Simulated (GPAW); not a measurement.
# Bilayer T-SnS2: surface electronic structure, part 3 of 4

Aim: the bands that angle-resolved photoemission would see on bilayer T-SnS2, and the vacuum level. Spin–orbit coupling is left out of the bands unless a step names it.

GPAW 26.7.0; DFT, PBEsol, PAW datasets of GPAW, plane waves, scalar-relativistic.

So far, gap on the k-mesh (eV): step 2 (the crystal that the slab is cut from) 1.38.

### 4. Layer-resolved bands, DOS and potential

This is the main run. States are solved along the surface zone's path and weighed by where they lie along the normal, since photoemission sees the top layers.

The input, run.py:

```python
import json
import numpy as np
from ase import Atoms
from ase.parallel import paropen
from gpaw import GPAW, PW, FermiDirac, Mixer, MixerDif, setup_paths

setup_paths.insert(0, '.')
atoms = Atoms(['S', 'Sn', 'S', 'S', 'Sn', 'S'],
              cell=[[3.639, 0.0, 0.0], [-1.8195, 3.151466, 0.0], [0.0, 0.0, 23.802]],
              scaled_positions=[[0.333333, 0.666667, 0.68552], [0.0, -0.0, 0.623591], [0.666667, 0.333333, 0.561679], [0.333333, 0.666667, 0.438321], [-0.0, 0.0, 0.376409], [0.666667, 0.333333, 0.31448]],
              pbc=(True, True, True))
params = dict(mode=PW(420),
              xc='PBEsol',
              kpts={'size': (12, 12, 1), 'gamma': True},
              occupations=FermiDirac(0.02),
              nbands=-9,
              maxiter=200,
              txt='gs.txt',
              mixer=Mixer(0.05, 8, 80))
atoms.calc = calc = GPAW(**params)
atoms.get_potential_energy()
ef = calc.get_fermi_level()
nk, ns = len(calc.get_ibz_k_points()), calc.get_number_of_spins()
out = dict(free=atoms.get_potential_energy(force_consistent=True), ef=ef, nel=calc.get_number_of_electrons(), cell=atoms.cell[:], frac=atoms.get_scaled_positions(wrap=False),
           eig=[[calc.get_eigenvalues(k, s) for k in range(nk)] for s in range(ns)], forces=atoms.get_forces(apply_constraint=False))
out['v'] = calc.get_electrostatic_potential().mean(axis=(0, 1))
out['site_potential'] = calc.get_atomic_electrostatic_potentials()
dos = calc.dos(shift_fermi_level=False)
e = ef + np.arange(-30, 12, 0.05)
out['e'], out['dos'] = e - ef, dos.raw_dos(e, width=0.12)
kpts = [[0.333333, 0.333333, 0.0], [0.316667, 0.316667, 0.0], [0.3, 0.3, 0.0], [0.283333, 0.283333, 0.0], ..., [0.35, 0.3, 0.0]]  # list cut here
bands = calc.fixed_density(kpts=kpts, symmetry='off', txt='bands.txt', convergence={'bands': -2})
out['band_e'] = [[bands.get_eigenvalues(k, s) for k in range(len(kpts))] for s in range(ns)]
bands.write('bands.gpw', mode='all')
with paropen('out.json', 'w') as f:
    json.dump(out, f, default=lambda a: a.tolist())
```

Launch:

```
$ gpaw-setup -f PBEsol S > setup.log
$ gpaw-setup -f PBEsol Sn > setup.log
$ OMP_NUM_THREADS=1 mpirun -n 4 gpaw python run.py > run.log
```

Numbers of over 12 decimals in the logs are rounded to 6 here.

What it wrote:

```text
__  _  _
 | _ |_)|_||  |
 |__||  | ||/\| - 26.7.0

units:  Angstrom and eV
cores:  4
OpenMP: True

Versions:

Paths:

Git-hashes:

OMP_NUM_THREADS: 1

Environment variables:
  GPAW_CPUPY:          False
  GPAW_DEBUG:          False
  GPAW_MPI_BACKEND:    cgpaw
  GPAW_MPI_OPTIONS:    None
  GPAW_NO_C_EXTENSION: False
  GPAW_NO_GPU_MPI:     False
  GPAW_TRACE:          False
  GPAW_USE_GPUS:       False

Input parameters:
  mode=PW(ecut=420.0),
  kpts=MonkhorstPack(size=(12, 12, 1), gamma=True),
  maxiter=200,
  mixer=Pulay(name='pulay', nmaxold=8, beta=0.05, weight=80, sigma=0.015, g_ss=None),
  nbands=-9,
  occupations=Occupations(name='fermi-dirac', width=0.02, fixmagmom=False),
  xc=XC(name='PBEsol')

Diagonalizing LCAO Hamiltonian
Converting LCAO to pw mode

         S

       Sn
            S

         S

       Sn

            S

Atoms  # Å, Bohr magnetons
|   | symbol |         x |        y |         z |    initial magnetic moments |
|---|--------|-----------|----------|-----------|-----------------------------|
| 0 |      S | -0.000002 | 2.100978 | 16.316747 | ( 0.0000,  0.0000,  0.0000) |
| 1 |     Sn |  0.000000 | 0.000000 | 14.842713 | ( 0.0000,  0.0000,  0.0000) |
| 2 |      S |  1.819502 | 1.050488 | 13.369084 | ( 0.0000,  0.0000,  0.0000) |
| 3 |      S | -0.000002 | 2.100978 | 10.432916 | ( 0.0000,  0.0000,  0.0000) |
| 4 |     Sn |  0.000000 | 0.000000 |  8.959287 | ( 0.0000,  0.0000,  0.0000) |
| 5 |      S |  1.819502 | 1.050488 |  7.485253 | ( 0.0000,  0.0000,  0.0000) |

Unit cell  # Å
| periodic |         x |        y |         z |   lengths |     angles |
|----------|-----------|----------|-----------|-----------|------------|
|      yes |  3.639000 | 0.000000 |  0.000000 |  3.639000 |  90.000000 |
|      yes | -1.819500 | 3.151466 |  0.000000 |  3.639000 |  90.000000 |
|      yes |  0.000000 | 0.000000 | 23.802000 | 23.802000 | 120.000003 |

Number of symmetries: 2
Symmetry operations  # r_c * U_cc + t_c -> r_c
|   | kind |            matrix            |
|---|------|------------------------------|
| 0 |  E   |  1, 0, 0,  0, 1, 0,  0, 0, 1 |
| 1 |  i   | -1, 0, 0,  0,-1, 0,  0, 0,-1 |

BZ-sampling:
  Number of BZ points: 144
  Number of IBZ points: 74

  Monkhorst-Pack size: [12, 12, 1]
  Monkhorst-Pack shift: [0.041667, 0.041667, 0.0]

K-points  # in reciprocal-cell coordinates
|     |                                coordinates |     weight |
|-----|--------------------------------------------|------------|
|   0 | ( -0.00000000,  -0.00000000,   0.00000000) | 0.00694444 |
|   1 | ( -0.00000000,   0.08333333,   0.00000000) | 0.01388889 |
|   2 | ( -0.00000000,   0.16666667,   0.00000000) | 0.01388889 |
|   3 | ( -0.00000000,   0.25000000,   0.00000000) | 0.01388889 |
|   4 | ( -0.00000000,   0.33333333,   0.00000000) | 0.01388889 |
|   5 | ( -0.00000000,   0.41666667,   0.00000000) | 0.01388889 |
|   6 | ( -0.00000000,   0.50000000,   0.00000000) | 0.00694444 |
|   7 | (  0.08333333,  -0.41666667,   0.00000000) | 0.01388889 |
|   8 | (  0.08333333,  -0.33333333,   0.00000000) | 0.01388889 |
|   9 | (  0.08333333,  -0.25000000,   0.00000000) | 0.01388889 |
| ... |                                            |            |
|  73 | (  0.50000000,   0.50000000,   0.00000000) | 0.00694444 |

Plane wave coefficients: 5386
Cutoff: 420.0 eV

Spin-components: 1 (collinear spins)
Bands:           35
Projectors:      32
Spin-degeneracy: 2
Datatype:        complex128

  Storage: CPU
  Wave functions: 217_104_160 bytes (54_276_040 per core)
  Projectors: 161_277_376 bytes (40_319_344 per core)

Parallelization:
  kpt:    4
  domain: 1
  band:   1

Density:
  Valence electrons: 52.0
  Components: 1
  Grid points: [ 18  18 120]
  Charge: 0.0  # |e|

Potential:
  Grid points: [ 18  18 120]

species:
  S:
    name:    Sulfur
    Z:       16.0
    valence: 6
    core:    10
    charge:  0.0  # [|e|]
    compensation charges:
      type: gauss
      rc: 0.24  # [Å]
      lmax: 2
    cutoffs:
      filter: 1.77  # [Å]
      core: 1.66  # [Å]
    projectors
    | kind |    occ | energy [eV] | rcut [Å] |
    |------|--------|-------------|----------|
    |   3s |  2.000 |     -17.192 |    0.974 |
    |   3p |  4.000 |      -6.978 |    0.979 |
    |    s |        |      10.020 |    0.974 |
    |    p |        |      20.234 |    0.979 |
    |    d |        |       0.000 |    0.900 |

    Using partial waves for S as LCAO basis

  Sn:
    name:    Tin
    Z:       50.0
    valence: 14
    core:    36
    charge:  0.0  # [|e|]
    compensation charges:
      type: gauss
      rc: 0.38  # [Å]
      lmax: 2
    cutoffs:
      filter: 2.23  # [Å]
      core: 2.35  # [Å]
    projectors
    | kind |    occ | energy [eV] | rcut [Å] |
    |------|--------|-------------|----------|
    |   5s |  2.000 |     -10.584 |    1.201 |
    |   5p |  2.000 |      -3.711 |    1.270 |
    |   4d | 10.000 |     -25.798 |    1.185 |
    |    s |        |      16.628 |    1.201 |
    |    p |        |      23.501 |    1.270 |
    |    d |        |       1.413 |    1.185 |

    Using partial waves for Sn as LCAO basis

Reference energy: -379232.604010  # eV

eigensolver:
  PPCG
  Converge bands: occupied
  niter=2

density mixing:
  Pulay-Mixer
  Linear mixing parameters: 0.05
  Old densities: 8
  Fourier metric: weight=80, sigma=0.015

occupation numbers:
  Fermi-Dirac:
    width: 0.0200  # eV

poisson solver:
  ecut: 3360.0  # eV

xc functional:
  name: PBEsol with 2 nearest neighbor stencil

Initialization done in: 3.350 s

convergence criteria:
- Maximum [total energy] change in last 3 cyles: 0.0005 eV / valence electron
- Maximum integral of absolute [dens]ity change: 0.0001 electrons / valence electron
- Maximum integral of absolute [eigenst]ate change: 4e-08 eV^2 / valence electron
maximum number of iterations: 200

SCF iterations
|iter     |     time |      energy | eigst |  dens |
|---------|----------|-------------|-------|-------|
|iter:   1|       0s |  -29.516662 | +0.20 |       |
|iter:   2|       2s |  -29.399806 | -1.45 | -1.15 |
|iter:   3|       4s |  -28.894706 | -2.01 | -1.21 |
|iter:   4|       7s |  -28.774924 | -1.87 | -1.38 |
|iter:   5|       9s |  -28.717063 | -2.45 | -1.63 |
|iter:   6|      12s |  -28.745918 | -2.53 | -1.86 |
|iter:   7|      14s |  -28.709291 | -2.84 | -2.01 |
|iter:   8|      16s |  -28.709123 | -4.14 | -2.80 |
|iter:   9|      19s |  -28.708903c| -4.80 | -2.94 |
|iter:  10|      21s |  -28.708924c| -5.53 | -3.14 |
|iter:  11|      24s |  -28.708893c| -5.36 | -3.35 |
|iter:  12|      26s |  -28.708898c| -6.70 | -3.86 |
|iter:  13|      28s |  -28.708901c| -6.85 | -4.05c|
|iter:  14|      31s |  -28.708901c| -7.79c| -4.37c|

Converged in 14 steps
SCF loop duration: 33.417 s (2.387 s/step)
Energy contributions relative to reference atoms: (reference = -379232.604010)

Energy contributions:
  Kinetic:          41.160953
  Coulomb:         -37.849647
  Zero:              0.117083
  External:          0.000000
  Xc:              -32.137289
  Entropy:          -0.000000
  Spinorbit:         0.000000
  ----------------------------
  Free energy:     -28.708901
  Extrapolated:    -28.708901

dipole moment: (-12.122455, -20.996705, 0.000036)  # |e|*Ang

Fermi level: -0.240
Eigenvalues  # (at kpt = [-0.000, -0.000, 0.000])
| band index |      eig [eV] | occ [0-2] |
|------------|---------------|-----------|
|          0 |       -21.884 |     2.000 |
|        ... |               |           |
|         18 |        -1.715 |     2.000 |
|         19 |        -1.668 |     2.000 |
|         20 |        -1.668 |     2.000 |
|         21 |        -1.590 |     2.000 |
|         22 |        -1.317 |     2.000 |
|         23 |        -1.317 |     2.000 |
|         24 |        -1.249 |     2.000 |
|         25 |        -1.249 |     2.000 |
|         26 |         1.102 |     0.000 |
|         27 |         1.728 |     0.000 |
|         28 |         2.541 |     0.000 |
|         29 |         2.578 |     0.000 |
|         30 |         4.151 |     0.000 |
|         31 |         4.151 |     0.000 |
|         32 |         4.283 |     0.000 |
|         33 |         4.283 |     0.000 |
|         34 |         5.169 |     0.000 |

Gap: 1.476 eV
Transition (v -> c):
  (s=0, k=22, n=25, [0.17, -0.17, 0.00]) -> (s=0, k=6, n=26, [-0.00, 0.50, 0.00])
Direct/indirect transitions are different
Direct gap: 1.712 eV
Transition at: (s=0, k=67, n=25, [0.50, -0.00, 0.00])

Forces  # eV/Ang
|        x |        y |        z |
|----------|----------|----------|
|  0.00001 |  0.00001 |  0.01760 |  # S    0
|  0.00000 | -0.00000 |  0.03002 |  # Sn   1
| -0.00001 | -0.00000 | -0.00420 |  # S    2
|  0.00001 |  0.00000 |  0.00420 |  # S    3
| -0.00000 |  0.00000 | -0.03002 |  # Sn   4
| -0.00001 | -0.00001 | -0.01760 |  # S    5

Force computation time: 0.230  # s
```

The job ended after 100 s (4 MPI ranks of AMD EPYC 9R45, shared host; 6.6 min of CPU time).

This step gave:

| Property | Result |
| --- | --- |
| free energy | -28.71 eV |
| Fermi energy | -0.2397 eV |
| gap on the k-mesh | 1.476 eV |
| ionisation potential, upper face | 6.712 eV |
| upper vacuum level less the lowest empty level (Kohn–Sham affinity) | 5.236 eV |
| ionisation potential, lower face | 6.712 eV |

A(k,E), total over k along the path and E. Zero: valence-band maximum.

Ten even steps from '0' (0.0 eV⁻¹) to '9' (10.5 eV⁻¹), each cell a mean:
```
001111233234443200100000021000
000000001200000122222222200000
000000000021012100000000000000
000000000001210000000000000000
111112222221111221000000000011
111110000001111001210000001211
000000000000000000012211220000
000000000000000000000011100000
000000000000000000000000000000
000000000011212211100000000000
222222234668985323334444432222
322112343244235531111111123333
001112211431112344200000000000
000121014200000111344332210000
002101231000000011011222332200
332222310000000001100000012223
543222000000000000121000000245
011100000000000000001221122210
000000001111111110000001100000
000000221111111112200000000000
000012000000000000021000000000
001210000000000000001221110000
```
Columns: k along the path (Å⁻¹) from 0 to 2.72; rows upwards: E (eV) from -6.79 to 5.50.

A(k,E), top over k along the path and E. Zero: valence-band maximum.

Ten even steps from '_' (0.01 eV⁻¹) to '@' (3.00 eV⁻¹), each cell a mean:
```
__........::::====--==++++++==--..__..____________::::______
________________..--..________::--::::::::::::::::__________
____________________::..__..::..____________________________
______________________..::..________________________________
..........::--------::......::--::..____________________....
..........__________..........____..::..____________::::....
______________________________________::::::....::::..______
__________________________________________....::..__________
____________________________________________________________
____________________....::............______________________
::::::::::::::::==++**%%@@%%++--::------==========--::::::::
--::::....::--==--::====::--++++--::..............::--------
____....::--::....==--......::--====::______________________
______..::..__..==::__________......--======----::::..______
____::..__..::==..______________....__....::::------::::____
----::--------..__________________..::____________..::::----
**++--::::::________________________..::..____________::++**
__......________________________________..::::..::::::::..__
________________..................____________....__________
____________::--..................::::______________________
________..--..________________________--..__________________
____..--::______________________________..--::......________
```
Columns: k along the path (Å⁻¹) from 0 to 2.72; rows upwards: E (eV) from -6.79 to 5.50.

A(k,E), middle over k along the path and E. Zero: valence-band maximum.

Values in eV⁻¹, 12 rows by 16 columns, each cell a mean:
```
0.14 0.28 0.32 0.49 0.97 0.78 0.71 0.72 0.69 0.68 0.72 0.69 0.63 0.71 0.23 0.11
0.02 0.03 0.03 0.04 0.07 0.57 0.71 0.71 0.33 0.08 0.07 0.13 0.20 0.05 0.02 0.02
0.39 0.49 0.59 0.61 0.62 0.61 0.43 0.54 0.62 0.44 0.08 0.03 0.03 0.04 0.26 0.38
0.27 0.17 0.06 0.04 0.04 0.07 0.30 0.17 0.05 0.20 0.56 0.56 0.50 0.59 0.39 0.27
0.03 0.03 0.04 0.04 0.05 0.07 0.10 0.09 0.07 0.06 0.06 0.10 0.16 0.06 0.04 0.03
0.73 0.78 0.81 0.89 1.52 1.99 2.80 2.22 1.36 1.30 1.29 1.27 1.20 1.00 0.70 0.73
0.84 0.79 0.89 1.42 1.04 1.67 1.13 1.65 1.86 1.08 0.44 0.41 0.49 0.67 0.88 0.85
0.08 0.52 0.78 0.49 1.18 0.30 0.07 0.12 0.67 0.90 1.38 1.36 1.32 1.00 0.52 0.08
1.38 0.97 0.86 1.07 0.21 0.03 0.02 0.03 0.10 0.61 0.32 0.11 0.10 0.46 0.94 1.36
0.82 0.77 0.53 0.07 0.05 0.12 0.17 0.15 0.07 0.06 0.47 0.71 0.66 0.69 0.75 0.82
0.03 0.04 0.06 0.46 0.57 0.53 0.47 0.49 0.56 0.57 0.18 0.05 0.09 0.07 0.04 0.03
0.06 0.35 0.52 0.15 0.03 0.02 0.02 0.02 0.02 0.05 0.42 0.52 0.31 0.23 0.11 0.05
```
Columns: k along the path (Å⁻¹) from 0 to 2.72; rows upwards: E (eV) from -6.79 to 5.50.

(Part 3 of 4 ends here.)

[Logs are printed without paths, hosts, clocks, repeated set-up lines and the standing remarks that a program may print on its own settings, such as how far it seeks lower states.]

[Hosts, paths, dates, database ids (printed as entryN), source tags and the programs' standing remarks are cut or masked in the printed files.]

[Maps of the electrostatic potential energy from the unnamed code leave out the sawtooth potential of an applied field or a dipole correction, so their vacuum need not be flat; work functions include it.]
